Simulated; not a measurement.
# Charge state −1 of Y_Zn in ZnS (F-43m), part 2 of 2

How does the lattice of ZnS (F-43m) respond to Y_Zn at charge −1, and which states lie at the filling edge? The model is a cell of 54 host atoms with 1 Zn taken out and 1 Y put in.

Plane-wave PAW DFT, r2SCAN; relaxation and single points of a defect supercell at fixed charge in a uniform background.

So far: The structure; Relaxation, r2SCAN.

## (3) Single point

Level of this step: plane-wave PAW DFT, r2SCAN; single point of a charged defect supercell on the structure relaxed with r2SCAN; PAW set soft_1.

Defect states can disperse in a cell of this size, so the energy is taken again at a 2×2×2 shifted mesh, on the relaxed structure. This run also reports how far each state near the gap is spread.

The sampling is now a 2×2×2 shifted mesh.

Input file qm1.point/input.yaml:

```yaml
crystal:
  checkpoint: "../qm1.relax.run"
  host: checkpoint
total_charge: -1
basis:
  ecutwfc: 500
  xc_grid: 2
hamiltonian:
  xc: r2scan
  pseudopotentials: { kind: paw, paw: { folder: soft_1 } }
kpoints:
  mp_grid: { grid: [2, 2, 2], shift: [0.5, 0.5, 0.5] }
scf:
  occupations: { method: fermi_dirac, width: 0.01 }
  max_iter: 60
output:
  forces: true
  eigenvalues: true
  charged_corrections:
    epsilon: 6.09
    static_epsilon: 9.21
    defect_position: [0.666667, 0.333333, 0.666667]
  eigenstates: { localisation: true }
  populations: true
  band_densities: [{ bands: [v1, v1] }, { bands: [c1, c1] }]
  write_density: true
  write_potential: true
  volumetric_format: npy
  elf: true
checkpoint:
  read: "../qm1.relax.run"
  write: "../qm1.point.run"
  compress: false
  write_wavefunctions: false
  write_every: 100000
```

Launch:

```
$ dft run input.yaml --threads 4 --pin off --max-ram 15073MiB --backend cpu --events-out ev --progress --plain --runs-dir out
```

Numbers of over 12 decimals in the logs are rounded to 6 here.

The log of the run:

```text
[...]
crystal.checkpoint: the structure is that of <dir>, a `relax` run, at its step 6: its result, under r2scan at a charge of -1 e; 54 atoms read, 0 with a starting moment; crystal.structure_sha256 for this input is
[...]
Crystal: 54 atoms, lattice volume = 1057.178 Å³
Basis set: ecut = 500 eV, 26813 PW (Γ), exchange–correlation on 180×180×180 points (8 copies of the dense FFT grid, shifted against one another)
Bands: 297, of which v1, the nominal top of the filled ones, is band 243 counted from 1 (242 counted from 0)
Symmetry: 1 space group operations
[...]
k-points: 4 of 8 (time reversal used)
[...]
Stability of the state it starts from, as read at its close in the unpolarized treatment: not read negative (Ritz values of 1 − χ₀K, real part plus size of imaginary part, from 0.99 to 1.0, by its mixing steps under no symmetry)
[...]
SCF iter  14: F=-114827.831676 eV  HF=-114827.831676 eV  |F-HF|=2.45e-8  |Δ(HF+E_count)|=   6.22e-8  Δρ=2.05e-6  dr2=3.05e-8  dr2_τ=4.91e-10  ethr=2.06e-11  ⟨swp⟩=22.5  Hψ=12311  notcnv=0
SCF 1 converged in 14 iterations: F = -114827.831676 eV  dr2 = 3.05e-8
[...]
SCF converged after 14 iterations
Free energy (F): -114827.831676 eV
[...]
Internal energy: -114827.831319 eV  (E = F + TS)
E sigma→0 (E₀):  -114827.831498 eV
Entropy (-TS):   -0.000357 eV (-0.007 meV/atom)
Fermi energy:    9.453241 eV
[...]
--- Forces (eV/Å), atoms counted from 1 ---
  atom   1  Zn     0.02556447     0.00077233     0.02483585
  atom   2  S     -0.06099753     0.01244097    -0.05828412
  [... 2 atoms left out ...]
  atom   5  Zn     0.20877394    -0.08926523     0.11018217
  [... 16 atoms left out ...]
  atom  22  S     -0.27138393    -0.27039244    -0.26932183
  [... 1 atom left out ...]
  atom  24  S      0.23595348     0.23278486    -0.20941100
  [... 3 atoms left out ...]
  atom  28  S      0.23204641    -0.20863928     0.23009169
  atom  29  Zn    -0.05581346     0.15768815     0.15688414
  [... 7 atoms left out ...]
  atom  37  Zn     0.10256963    -0.08118098     0.20900137
  [... 2 atoms left out ...]
  atom  40  S     -0.20710462     0.23319404     0.23544880
  atom  41  Zn     0.15364436    -0.05446981     0.15804675
  [... 3 atoms left out ...]
  atom  45  Zn     0.15709073     0.16041447    -0.05550980
  [... 1 atom left out ...]
  atom  47  Y     -0.04396001    -0.02174516    -0.02914284
  [... 7 atoms left out ...]
  max |Σ_I F_I| component: 4.33e-4 eV/Å
--- Charged-cell corrections in eV (Makov–Payne, q = -1.000 e, ε = 6.090 of the electrons, 9.210 with the ions) ---
[...]
E_corr1          = +0.335193  (monopole, q²α_M/2εL)
  F Makov-Payne    = n/a  (the rows are of the electrons' constant alone; dft place-levels tells what screens the charge)
[...]
--- Band table (eV) ---
[...]
[... further k-points left out ...]
--- Löwdin populations: 54 sites ---
  site symbol       q [e]
     0     Zn     10.6864
     1      S      7.1300
  [... 2 atoms left out ...]
     4     Zn     10.6757
  [... 16 atoms left out ...]
    21      S      6.9484
  [... 1 atom left out ...]
    23      S      6.9542
  [... 3 atoms left out ...]
    27      S      6.9531
    28     Zn     10.6806
  [... 7 atoms left out ...]
    36     Zn     10.6758
  [... 2 atoms left out ...]
    39      S      6.9553
    40     Zn     10.6799
  [... 3 atoms left out ...]
    44     Zn     10.6802
  [... 1 atom left out ...]
    46      Y     10.4549
  [... 7 atoms left out ...]
  spilling = 0.012246 (of n_electrons = 486.000000)
--- Band densities, each state counted as filled ---
  window                                       electrons  max residual (eV)  cut levels
  bands: [v1, v1]                               2.000000             3.4e-9           0
  bands: [c1, c1]                               2.000000             2.7e-4           0
```

Wall time 4.2 min (4 threads of Intel Xeon Platinum 8259CL at 2.50GHz (Skylake/Cascade Lake), shared host); peak memory 7.2 GiB.

In the SCF lines HF is the Harris–Foulkes energy and dr2 the Hartree energy of the density residual, in eV; the loop may stop once dr2 is under the threshold and the program's other checks hold. Hψ counts applications of the Hamiltonian.

Under r2SCAN at a 2×2×2 shifted mesh the largest force component on this structure is 0.27 eV/Å, so it isn't at rest in these settings.

From eigenstates.tsv, first k-point; energies on the run's zero. The participation number counts the atoms that a state is spread over, of 54; bands count from 0.

| spin | band | energy (eV) | occupation | participation | largest share on | share |
| --- | --- | --- | --- | --- | --- | --- |
| both | 237 | 5.180 | 2.00 | 44.6 | S14 | 0.04 |
| both | 238 | 5.260 | 2.00 | 40.5 | S4 | 0.04 |
| both | 239 | 5.263 | 2.00 | 40.2 | S34 | 0.05 |
| both | 240 | 5.640 | 2.00 | 40.8 | S50 | 0.04 |
| both | 241 | 5.641 | 2.00 | 40.8 | S8 | 0.04 |
| both | 242 | 8.890 | 2.00 | 52.0 | Zn33 | 0.02 |
| both | 243 | 9.507 | 0.01 | 29.4 | Y47 | 0.12 |
| both | 244 | 9.536 | 0.00 | 5.3 | Y47 | 0.41 |
| both | 245 | 9.544 | 0.00 | 5.1 | Y47 | 0.42 |
| both | 246 | 9.729 | 0.00 | 46.3 | Y47 | 0.06 |
| both | 247 | 9.758 | 0.00 | 18.9 | Y47 | 0.19 |

Under r2SCAN at the first k-point of a 2×2×2 shifted mesh, the highest filled state is spread over 52 of 54 atoms, and the lowest empty one, 0.62 eV above it, is spread over 29 of 54 atoms.

Valence electrons by atom (Löwdin), nearest atoms first, with the excess over far atoms of the same element, which can also hold differences between inequivalent host sites (the log counts sites from 0):

| atom | distance from the centre (Å) | electrons | excess |
| --- | --- | --- | --- |
| Y47 | 0.04 | 10.455 | - |
| S22 | 2.52 | 6.948 | -0.185 |
| S40 | 2.56 | 6.955 | -0.178 |
| S24 | 2.57 | 6.954 | -0.179 |
| S28 | 2.60 | 6.953 | -0.180 |
| Zn41 | 3.86 | 10.680 | -0.007 |
| Zn45 | 3.87 | 10.680 | -0.007 |
| Zn29 | 3.87 | 10.681 | -0.007 |

Smooth density of the highest filled band in the ac plane at fractional y = 0.333, through the centre, with atoms of Zn and Y within 0.45 Å of it.

Values in units of 1e-2 Å⁻³, 13 rows by 16 columns, each cell a mean:
```
0.3 0.1 0.1 0.2 0.1 0.4 0.2 0.3 0.3 0.1 0.2 0.3 0.1 0.1 0.1 0.1
0.1 0.1 0.1 0.3 0.1 0.3 0.5 0.5 0.2 0.1 0.3 0.4 0.3 0.1 0.2 0.1
0.2 0.1 0.1 0.1 0.1 0.3 0.7 1.0 1.0 0.9 0.8 0.8 0.6 0.4 0.1 0.1
0.3 0.2 0.1 0.1 0.2 0.4 0.6 0.9 1.3 2.1 2.8 1.2 0.9 0.6 0.3 0.3
0.7 0.2 0.1 0.1 0.2 0.8 0.2 0.3 0.5 1.1 2.3 2.8 1.5 0.4 0.2 0.2
0.2 0.2 0.1 0.2 0.1 0.1 0.2 0.2 0.2 0.2 0.9 1.7 1.4 0.3 0.1 0.2
0.3 0.2 0.1 0.1 0.1 0.1 0.2 0.3 0.4 0.2 0.4 1.0 1.1 0.7 0.2 0.3
0.3 0.3 0.2 0.1 0.1 0.2 0.2 0.2 0.2 0.2 0.2 0.6 0.8 0.7 0.4 0.2
0.9 0.2 0.1 0.1 0.1 0.5 0.2 0.1 0.1 0.1 0.8 0.5 0.3 0.3 0.2 0.4
0.2 0.2 0.1 0.1 0.1 0.1 0.1 0.1 0.1 0.1 0.1 0.2 0.1 0.1 0.1 0.1
0.2 0.2 0.1 0.1 0.1 0.1 0.2 0.1 0.1 0.1 0.1 0.1 0.1 0.1 0.2 0.1
0.2 0.2 0.2 0.1 0.1 0.2 0.2 0.2 0.2 0.1 0.2 0.2 0.2 0.1 0.1 0.1
0.4 0.2 0.2 0.2 0.3 0.8 0.3 0.3 0.3 0.2 0.7 0.3 0.2 0.1 0.1 0.3
```
Columns run along a (11.4 Å), rows up along c (11.4 Å). Atoms in or near the plane, at fractional coordinates: Zn at (0.00, 0.00), Zn at (0.00, 0.32), Zn at (0.01, 0.67), Zn at (0.32, 0.00), Zn at (0.33, 0.33), Zn at (0.33, 0.67), Zn at (0.67, 0.01), Zn at (0.67, 0.33), Y at (0.67, 0.67).

Smooth density of the lowest empty band in the ac plane at fractional y = 0.333, through the centre, with atoms of Zn and Y within 0.45 Å of it.

Values in Å⁻³, 13 rows by 16 columns, each cell a mean:
```
0.003 0.002 0.001 0.001 0.001 0.003 0.003 0.002 0.002 0.003 0.004 0.004 0.001 0.001 0.001 0.001
0.001 0.001 0.001 0.001 0.000 0.001 0.002 0.001 0.003 0.005 0.004 0.005 0.003 0.001 0.002 0.001
0.001 0.001 0.001 0.001 0.001 0.002 0.003 0.005 0.009 0.014 0.018 0.017 0.011 0.004 0.001 0.001
0.003 0.002 0.001 0.001 0.001 0.004 0.004 0.005 0.014 0.037 0.045 0.048 0.023 0.009 0.004 0.003
0.010 0.003 0.001 0.001 0.002 0.009 0.005 0.004 0.007 0.036 0.065 0.048 0.027 0.009 0.003 0.005
0.005 0.003 0.001 0.002 0.001 0.002 0.005 0.004 0.002 0.009 0.024 0.032 0.018 0.007 0.003 0.003
0.002 0.001 0.001 0.001 0.001 0.000 0.001 0.002 0.002 0.003 0.004 0.008 0.008 0.003 0.001 0.001
0.003 0.001 0.000 0.001 0.001 0.001 0.001 0.001 0.002 0.006 0.005 0.004 0.004 0.002 0.001 0.003
0.005 0.002 0.000 0.000 0.001 0.003 0.001 0.001 0.001 0.003 0.009 0.005 0.002 0.001 0.001 0.003
0.001 0.001 0.000 0.001 0.000 0.001 0.001 0.001 0.002 0.001 0.002 0.001 0.001 0.000 0.001 0.001
0.001 0.001 0.001 0.002 0.001 0.000 0.000 0.000 0.001 0.002 0.001 0.001 0.001 0.001 0.001 0.001
0.002 0.001 0.001 0.001 0.001 0.001 0.001 0.001 0.002 0.002 0.003 0.002 0.001 0.001 0.001 0.001
0.004 0.002 0.001 0.001 0.002 0.005 0.003 0.001 0.003 0.005 0.010 0.004 0.002 0.001 0.001 0.003
```
Columns run along a (11.4 Å), rows up along c (11.4 Å). Atoms in or near the plane, at fractional coordinates: Zn at (0.00, 0.00), Zn at (0.00, 0.32), Zn at (0.01, 0.67), Zn at (0.32, 0.00), Zn at (0.33, 0.33), Zn at (0.33, 0.67), Zn at (0.67, 0.01), Zn at (0.67, 0.33), Y at (0.67, 0.67).

Valence density in the ac plane at fractional y = 0.333, through the centre, with atoms of Zn and Y within 0.45 Å of it. It is the smooth field of the valence electrons, not physical close to the nuclei.

Values in e/Å³, 13 rows by 16 columns, each cell a mean:
```
 7  1  0  1  1  6  1  0  1  0  3  4  0  0  0  2
 0  0  0  1  1  0  0  0  0  1  0  0  0  0  1  0
 0  0  0  0  0  0  0  0  0  0  0  0  0  0  0  0
 4  0  0  0  3  5  0  0  0  1  2  1  0  0  0  3
15  1  0  0  2 15  2  0  0  1  3  3  1  0  0  4
 0  0  0  1  1  0  0  0  1  1  0  1  0  0  1  0
 0  0  0  0  1  0  0  0  0  0  0  0  0  0  0  0
 0  0  0  0  1  1  0  0  0  0  1  0  0  0  0  1
15  1  0  0  3 18  2  0  0  1 14  7  0  0  0  7
 3  1  0  1  1  2  1  0  1  1  1  2  0  1  1  1
 0  0  0  1  1  0  0  0  0  1  0  0  0  0  1  0
 0  0  0  0  1  0  0  0  0  0  1  0  0  0  0  0
 9  0  0  0  4 14  1  0  0  1 14  5  0  0  0  8
```
Columns run along a (11.4 Å), rows up along c (11.4 Å). Atoms in or near the plane, at fractional coordinates: Zn at (0.00, 0.00), Zn at (0.00, 0.32), Zn at (0.01, 0.67), Zn at (0.32, 0.00), Zn at (0.33, 0.33), Zn at (0.33, 0.67), Zn at (0.67, 0.01), Zn at (0.67, 0.33), Y at (0.67, 0.67).

From the caveats of place-levels on the r2SCAN run of this state at a 2×2×2 shifted mesh, each cut to its opening words:

- charge −1: how wide its charge is, is not read beside other atoms or cores, and a band state would take no correction
- charge −1: a band-filling correction moves a carrier to the host's band edge, which changes its energy by -1.454 eV
- charge −1: its alignment with the host at atomic sites is doubtful: the mean over the far sites moves by +0.0577 eV from their farther parts to their nearer, more than [...]
- charge −1: the host's ions (past the first shell or, of a walk that freed a part, those that it held) aren't shown at rest: they stand up to 0.095 Å off their sites, 3.02 [...]

## (4) Summary of results

```
charge                                                                 : −1
total moment                                                           : none, the run has no spin polarisation
energy gained in the first finished relaxation of this state as set up : 2.33 eV, from the randomly displaced start
largest displacement from the ideal sites                              : 0.26 Å
neighbours of Y47                                                      : S 2.56, S 2.56, S 2.56, S 2.57, Zn 3.86, Zn 3.86, Zn 3.87, Zn 3.87, Zn 3.87, Zn 3.88, Zn 3.88, Zn 3.89, Zn 3.89, Zn 3.90 Å
move of Y47 off its site                                               : 0.04 Å
highest filled state at the first k-point                              : spread over 52 of 54 atoms
lowest empty state at the first k-point                                : 0.62 eV above it, spread over 29 of 54 atoms
```

**Reading.** At charge −1 the cell relaxes by 2.33 eV from its start (a figure that depends in part on that start) in its first finished relaxation; after the last one (r2SCAN) atoms stand up to 0.26 Å from the ideal sites; at the first k-point the highest filled state is spread over 52 of 54 atoms and the lowest empty one lies 0.62 eV above it. place-levels (r2SCAN) holds charge −1 at 0 μB (lowest) and 2 μB (0.03 eV over the lowest), and puts (0/−1) at 2.70 eV (with band filling) above the valence top, with a gap of 2.70 eV. The energy fell by 2.328 eV from the randomly displaced start; against the sites as typed, S28 ends farthest off, by 0.26 Å, once the mean shift is taken out. Against a neutral run at the same places, place-levels reads the difference in charge as wide (3.45 Å where it is widest against the cell, wide from 1.62 Å); the carrier so read can be that of either run. Under r2SCAN at a 2×2×2 shifted mesh, the place-levels run that reads this state adds a band-filling term of -1.45 eV, which it does where it finds carriers beyond a band edge of the host. Limits: r2SCAN makes the gap too small and tends to spread out bound carriers; force components of up to 0.27 eV/Å remain in a run at the final settings.

[Logs are printed without paths, hosts, clocks, repeated set-up lines and the standing remarks that a program may print on its own settings, such as how far it seeks lower states.]

[Hosts, paths, dates, database ids (printed as entryN), source tags and the programs' standing remarks are cut or masked in the printed files.]

[A defect's name tells the site on which it was built; relaxed atoms can leave that site.]

[For some hosts the program warned that the k-mesh of the response run may be too coarse for force constants and the static dielectric constant; such warnings are not shown here.]
